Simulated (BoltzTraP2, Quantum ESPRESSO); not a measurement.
**K2Te: band edges, effective masses and transport**

Wanted: the gap, valleys, effective masses and constant-relaxation-time transport of K2Te.

Program: Quantum ESPRESSO 7.5. Level of theory: DFT LDA, scalar-relativistic, plane waves, GBRV ultrasoft pseudopotentials. Results are calculated unless marked as measured.

The database entry behind the starting cell differs from later determinations by our own check (0.1 to 0.3 % short, probably kX units), so it need not match the best structure at ambient conditions.

### 1. Set-up

Symmetry: Fm-3m, No. 225, cubic system. The conventional cell has a = 8.152 Å, b = 8.152 Å, c = 8.152 Å, α = 90.00°, β = 90.00°, γ = 90.00°. Nearest to K lie 4 Te at 3.53 Å. Nearest to Te lie 8 K at 3.53 Å. Farther neighbours and most contacts between anions are not listed.

Coordinates:

```cif
data_structure
_symmetry_space_group_name_H-M 'P 1'
_symmetry_Int_Tables_number 1
_cell_length_a 5.7643
_cell_length_b 5.7643
_cell_length_c 5.7643
_cell_angle_alpha 60.000
_cell_angle_beta 60.000
_cell_angle_gamma 60.000
_cell_volume 135.44
loop_
_atom_site_label
_atom_site_type_symbol
_atom_site_fract_x
_atom_site_fract_y
_atom_site_fract_z
_atom_site_occupancy
K1 K 0.25000 0.25000 0.25000 1
K2 K 0.75000 0.75000 0.75000 1
Te3 Te 0.00000 0.00000 0.00000 1
```

### 2. A first look on a coarse mesh

A cheap first run: it tells metal from semiconductor and sets the mesh and the occupations of what follows.

The input, probe.in:

```
&control
   calculation = 'scf'
   prefix = 'x'
   outdir = './tmp'
   pseudo_dir = './pseudo'
   tprnfor = .true.
   tstress = .true.
   verbosity = 'high'
/
&system
   ibrav = 0
   nat = 3
   ntyp = 2
   ecutwfc = 40.0
   ecutrho = 240.0
   occupations = 'smearing'
   smearing = 'gaussian'
   degauss = 0.01
/
&electrons
   conv_thr = 1.0d-07
   mixing_beta = 0.7
   electron_maxstep = 100
/
ATOMIC_SPECIES
 K      39.0983  K.upf
 Te    127.6000  Te.upf
CELL_PARAMETERS angstrom
     0.000000000    4.076000000    4.076000000
     4.076000000    0.000000000    4.076000000
     4.076000000    4.076000000    0.000000000
ATOMIC_POSITIONS crystal
 K      0.250000000   0.250000000   0.250000000
 K      0.750000000   0.750000000   0.750000000
 Te     0.000000000   0.000000000   0.000000000
K_POINTS automatic
 4 4 4 0 0 0
```

Run with:

```bash
$ OMP_NUM_THREADS=1 mpirun -n 4 pw.x -nk 4 -in probe.in > probe.out
```

Log:

```text
Program PWSCF v.7.5

     This program is part of the open-source Quantum ESPRESSO suite
     for quantum simulation of materials; please cite
         "P. Giannozzi et al., J. Phys.:Condens. Matter 21 395502 (2009);
         "P. Giannozzi et al., J. Phys.:Condens. Matter 29 465901 (2017);
         "P. Giannozzi et al., J. Chem. Phys. 152 154105 (2020);
     in publications or presentations arising from this work. More details at

     Message from routine setup:
     using ibrav=0 with symmetry is DISCOURAGED, use correct ibrav instead

     G-vector sticks info
     --------------------
     sticks:   dense  smooth     PW     G-vecs:    dense   smooth      PW
     Sum        1945    1285    379                57121    30923    4909

     Using Slab Decomposition

     bravais-lattice index     =            0
     lattice parameter (alat)  =      10.8930  a.u.
     unit-cell volume          =     913.9641 (a.u.)^3
     number of atoms/cell      =            3
     number of atomic types    =            2
     number of electrons       =        24.00
     number of Kohn-Sham states=           16
     kinetic-energy cutoff     =      40.0000  Ry
     charge density cutoff     =     240.0000  Ry
     scf convergence threshold =      1.0E-07
     mixing beta               =       0.7000
     number of iterations used =            8  plain     mixing
     Exchange-correlation= SLA  PZ   NOGX NOGC
                           (   1   1   0   0   0   0   0)

     celldm(1)=  10.893013  celldm(2)=   0.000000  celldm(3)=   0.000000
     celldm(4)=   0.000000  celldm(5)=   0.000000  celldm(6)=   0.000000

     crystal axes: (cart. coord. in units of alat)
               a(1) = (   0.000000   0.707107   0.707107 )
               a(2) = (   0.707107   0.000000   0.707107 )
               a(3) = (   0.707107   0.707107   0.000000 )

     reciprocal axes: (cart. coord. in units 2 pi/alat)
               b(1) = ( -0.707107  0.707107  0.707107 )
               b(2) = (  0.707107 -0.707107  0.707107 )
               b(3) = (  0.707107  0.707107 -0.707107 )

     PseudoPot. # 1 for K  read from file:
     ./pseudo/K.upf
     Pseudo is Ultrasoft + core correction, Zval =  9.0
     Using radial grid of  841 points,  6 beta functions with:
                l(1) =   0
                l(2) =   0
                l(3) =   1
                l(4) =   1
                l(5) =   2
                l(6) =   2
     Q(r) pseudized with  6 coefficients,  rinner =    1.500   1.500   1.500
                                                       1.500   1.500

     PseudoPot. # 2 for Te read from file:
     ./pseudo/Te.upf
     Pseudo is Ultrasoft + core correction, Zval =  6.0
     Using radial grid of  891 points,  5 beta functions with:
                l(1) =   0
                l(2) =   0
                l(3) =   1
                l(4) =   1
                l(5) =   2
     Q(r) pseudized with  6 coefficients,  rinner =    1.800   1.800   1.800
                                                       1.800   1.800

     atomic species   valence    mass     pseudopotential
     K                 9.00    39.09830     K ( 1.00)
     Te                6.00   127.60000     Te( 1.00)

     48 Sym. Ops., with inversion, found

                                    s                        frac. trans.

      isym =  1     identity

 cryst.   s( 1) = (     1          0          0      )
                  (     0          1          0      )
                  (     0          0          1      )

 cart.    s( 1) = (  1.0000000 -0.0000000  0.0000000 )
                  ( -0.0000000  1.0000000  0.0000000 )
                  ( -0.0000000  0.0000000  1.0000000 )

      isym =  2     180 deg rotation - cart. axis [0,0,1]

 cryst.   s( 2) = (     0          1         -1      )
                  (     1          0         -1      )
                  (     0          0         -1      )

 cart.    s( 2) = ( -1.0000000  0.0000000  0.0000000 )
                  (  0.0000000 -1.0000000  0.0000000 )
                  (  0.0000000 -0.0000000  1.0000000 )

      isym =  3     180 deg rotation - cart. axis [0,1,0]

 cryst.   s( 3) = (     0         -1          1      )
                  (     0         -1          0      )
                  (     1         -1          0      )

 cart.    s( 3) = ( -1.0000000 -0.0000000 -0.0000000 )
                  (  0.0000000  1.0000000 -0.0000000 )
                  (  0.0000000  0.0000000 -1.0000000 )

      isym =  4     180 deg rotation - cart. axis [1,0,0]

 cryst.   s( 4) = (    -1          0          0      )
                  (    -1          0          1      )
                  (    -1          1          0      )

 cart.    s( 4) = (  1.0000000  0.0000000 -0.0000000 )
                  ( -0.0000000 -1.0000000 -0.0000000 )
                  ( -0.0000000 -0.0000000 -1.0000000 )

      isym =  5     180 deg rotation - cart. axis [1,1,0]

 cryst.   s( 5) = (    -1          0          1      )
[...]
cart.    s( 5) = ( -0.0000000  1.0000000 -0.0000000 )
[...]
isym =  6     180 deg rotation - cart. axis [1,-1,0]

 cryst.   s( 6) = (     0         -1          0      )
[...]
cart.    s( 6) = (  0.0000000 -1.0000000 -0.0000000 )
[...]
isym =  7      90 deg rotation - cart. axis [0,0,-1]

 cryst.   s( 7) = (     0          1          0      )
[...]
cart.    s( 7) = (  0.0000000  1.0000000  0.0000000 )
[...]
isym =  8      90 deg rotation - cart. axis [0,0,1]

 cryst.   s( 8) = (     1          0         -1      )
[...]
cart.    s( 8) = ( -0.0000000 -1.0000000  0.0000000 )
[...]
isym =  9     180 deg rotation - cart. axis [1,0,1]

 cryst.   s( 9) = (    -1          1          0      )
[...]
cart.    s( 9) = (  0.0000000  0.0000000  1.0000000 )
[...]
isym = 10     180 deg rotation - cart. axis [-1,0,1]

 cryst.   s(10) = (     0          0         -1      )
[...]
cart.    s(10) = ( -0.0000000  0.0000000 -1.0000000 )
[...]
isym = 11      90 deg rotation - cart. axis [0,1,0]

 cryst.   s(11) = (     0          0          1      )
[...]
cart.    s(11) = ( -0.0000000 -0.0000000  1.0000000 )
[...]
isym = 12      90 deg rotation - cart. axis [0,-1,0]

 cryst.   s(12) = (     1         -1          0      )
[...]
cart.    s(12) = (  0.0000000 -0.0000000 -1.0000000 )
[...]
------------------
     ethr =  4.24E-10,  avg # of iterations =  1.5

     End of self-consistent calculation

          k = 0.0000 0.0000 0.0000 (  3839 PWs)   bands (ev):

   -27.5682 -27.5398 -11.3061 -11.3061 -11.3061 -11.1925 -11.1925 -11.1925
    -6.9894   1.5821   1.5821   1.5821   3.6005   6.4757   6.4757   7.9929

     occupation numbers
     1.0000   1.0000   1.0000   1.0000   1.0000   1.0000   1.0000   1.0000
     1.0000   1.0000   1.0000   1.0000   0.0000   0.0000   0.0000   0.0000

          k = 0.1768 0.1768-0.1768 (  3885 PWs)   bands (ev):

   -27.5639 -27.5439 -11.2998 -11.2911 -11.2911 -11.2254 -11.2108 -11.2108
    -6.9220   1.1367   1.6120   1.6120   4.6154   6.4533   6.4535   7.1603

     occupation numbers
     1.0000   1.0000   1.0000   1.0000   1.0000   1.0000   1.0000   1.0000
     1.0000   1.0000   1.0000   1.0000   0.0000   0.0000   0.0000   0.0000

          k =-0.3536-0.3536 0.3536 (  3852 PWs)   bands (ev):

   -27.5537 -27.5537 -11.2892 -11.2591 -11.2550 -11.2550 -11.2493 -11.2493
    -6.8557   0.8869   1.6410   1.6410   5.4111   6.1416   6.4875   6.4875

     occupation numbers
     1.0000   1.0000   1.0000   1.0000   1.0000   1.0000   1.0000   1.0000
     1.0000   1.0000   1.0000   1.0000   0.0000   0.0000   0.0000   0.0000

          k = 0.3536 0.0000 0.0000 (  3928 PWs)   bands (ev):

   -27.5633 -27.5444 -11.3212 -11.3212 -11.2933 -11.2353 -11.1842 -11.1842
    -6.9009   1.0647   1.6019   1.6019   4.8520   5.9745   6.6288   6.8845

     occupation numbers
     1.0000   1.0000   1.0000   1.0000   1.0000   1.0000   1.0000   1.0000
     1.0000   1.0000   1.0000   1.0000   0.0000   0.0000   0.0000   0.0000

          k =-0.1768-0.5303 0.5303 (  3905 PWs)   bands (ev):

[...]
occupation numbers
[...]
k = 0.0000-0.3536 0.3536 (  3891 PWs)   bands (ev):

[...]
occupation numbers
[...]
k =-0.7071 0.0000 0.0000 (  3892 PWs)   bands (ev):

   -27.5583 -27.5489 -11.3890 -11.3348 -11.3348 -11.1751 -11.1751 -11.1610
    -6.8166   0.8172   1.6184   1.6184   4.6119   5.7486   7.8642   8.1404

     occupation numbers
     1.0000   1.0000   1.0000   1.0000   1.0000   1.0000   1.0000   1.0000
     1.0000   1.0000   1.0000   1.0000   0.0000   0.0000   0.0000   0.0000

          k =-0.7071 0.3536 0.0000 (  3884 PWs)   bands (ev):

   -27.5536 -27.5536 -11.3784 -11.3452 -11.2556 -11.2556 -11.1690 -11.1674
    -6.8163   1.1838   1.1838   1.5887   4.9241   6.5207   6.5208   7.1154

     occupation numbers
     1.0000   1.0000   1.0000   1.0000   1.0000   1.0000   1.0000   1.0000
     1.0000   1.0000   1.0000   1.0000   0.0000   0.0000   0.0000   0.0000

     the Fermi energy is     2.2954 ev

!    total energy              =    -140.69063463 Ry
     estimated scf accuracy    <       0.00000005 Ry
     smearing contrib. (-TS)   =      -0.00000000 Ry
     internal energy E=F+TS    =    -140.69063463 Ry

     The total energy is F=E-TS. E is the sum of the following terms:
     one-electron contribution =     -63.17307986 Ry
     hartree contribution      =      36.32752769 Ry
     xc contribution           =     -32.21225409 Ry
     ewald contribution        =     -81.63282837 Ry

     convergence has been achieved in  11 iterations

     Forces acting on atoms (cartesian axes, Ry/au):

     atom    1 type  1   force =     0.00000000   -0.00000000   -0.00000000
     atom    2 type  1   force =    -0.00000000    0.00000000    0.00000000
     atom    3 type  2   force =    -0.00000000   -0.00000000   -0.00000000
     The non-local contrib.  to forces
     atom    1 type  1   force =    -0.00000000    0.00000000   -0.00000000
     atom    2 type  1   force =     0.00000000   -0.00000000    0.00000000
     atom    3 type  2   force =    -0.00000000   -0.00000000    0.00000000
     The ionic contribution  to forces
     atom    1 type  1   force =     0.00000000   -0.00000000    0.00000000
     atom    2 type  1   force =     0.00000000    0.00000000    0.00000000
     atom    3 type  2   force =     0.00000000    0.00000000    0.00000000
     The local contribution  to forces
     atom    1 type  1   force =    -0.00000000   -0.00000000   -0.00000000
     atom    2 type  1   force =    -0.00000000   -0.00000000   -0.00000000
     atom    3 type  2   force =    -0.00000000    0.00000000   -0.00000000
     The core correction contribution to forces
     atom    1 type  1   force =    -0.00000000   -0.00000000   -0.00000000
     atom    2 type  1   force =    -0.00000000   -0.00000000   -0.00000000
     atom    3 type  2   force =     0.00000000    0.00000000   -0.00000000
     The Hubbard contrib.    to forces
     atom    1 type  1   force =     0.00000000    0.00000000    0.00000000
     atom    2 type  1   force =     0.00000000    0.00000000    0.00000000
     atom    3 type  2   force =     0.00000000    0.00000000    0.00000000
     The SCF correction term to forces
     atom    1 type  1   force =     0.00000000   -0.00000000   -0.00000000
     atom    2 type  1   force =     0.00000000    0.00000000    0.00000000
     atom    3 type  2   force =    -0.00000000   -0.00000000   -0.00000000

     Total force =     0.000000     Total SCF correction =     0.000000

     Computing stress (Cartesian axis) and pressure

          total   stress  (Ry/bohr**3)                   (kbar)     P=      -18.01
  -0.00012246  -0.00000000   0.00000000          -18.01       -0.00        0.00
  -0.00000000  -0.00012246  -0.00000000           -0.00      -18.01       -0.00
   0.00000000  -0.00000000  -0.00012246            0.00       -0.00      -18.01

     kinetic stress (kbar)   4423.78     -0.00     -0.00
                               -0.00   4423.78     -0.00
                               -0.00     -0.00   4423.78

     local   stress (kbar)  -1627.95     -0.00      0.00
                               -0.00  -1627.95     -0.00
                                0.00     -0.00  -1627.95

     nonloc. stress (kbar)    829.93      0.00      0.00
                                0.00    829.93      0.00
                                0.00      0.00    829.93

     hartree stress (kbar)   1949.01      0.00      0.00
                                0.00   1949.01      0.00
                                0.00      0.00   1949.01

     exc-cor stress (kbar)    691.65      0.00      0.00
                                0.00    691.65      0.00
                                0.00      0.00    691.65

     corecor stress (kbar)  -1904.75      0.00     -0.00
                                0.00  -1904.75     -0.00
                               -0.00     -0.00  -1904.75

     ewald   stress (kbar)  -4379.68      0.00      0.00
                                0.00  -4379.68      0.00
                                0.00      0.00  -4379.68

     hubbard stress (kbar)      0.00      0.00      0.00
                                0.00      0.00      0.00
                                0.00      0.00      0.00

     DFT-D   stress (kbar)      0.00      0.00      0.00
[...]
XDM     stress (kbar)      0.00      0.00      0.00
[...]
dft-nl  stress (kbar)      0.00      0.00      0.00
                                0.00      0.00      0.00
                                0.00      0.00      0.00

     TS-vdW  stress (kbar)      0.00      0.00      0.00
                                0.00      0.00      0.00
                                0.00      0.00      0.00

     MDB     stress (kbar)      0.00      0.00      0.00
                                0.00      0.00      0.00
                                0.00      0.00      0.00

     3D-RISM stress (kbar)      0.00      0.00      0.00
                                0.00      0.00      0.00
                                0.00      0.00      0.00

     Writing all to output data dir ./tmp/x.save/ :
     XML data file, charge density, pseudopotentials, collected wavefunctions

   JOB DONE.
```

Elapsed: 5.9 s, on 4 MPI ranks of Arm Neoverse V2, shared host; peak memory 0.14 GiB; 23 s of CPU time.

This step gave:

- free energy: -1914.1936 eV
- energy per atom: -638.0645 eV
- volume per atom: 45.15 Å³
- pressure: -1.801 GPa
- gap on the ground-state mesh: 1.959 eV

The cell starts stretched (-1.8 GPa), and the mesh shows a gap of 1.96 eV.

(Continued in part 2 of 7.)

[Launcher and loader lines and one remark on files are left out of these logs.]

[Logs are printed without paths, hosts, clocks, repeated set-up lines and the standing remarks that a program may print on its own settings, such as how far it seeks lower states.]

[Hosts, paths, dates, database ids (printed as entryN), source tags and the programs' standing remarks are cut or masked in the printed files.]
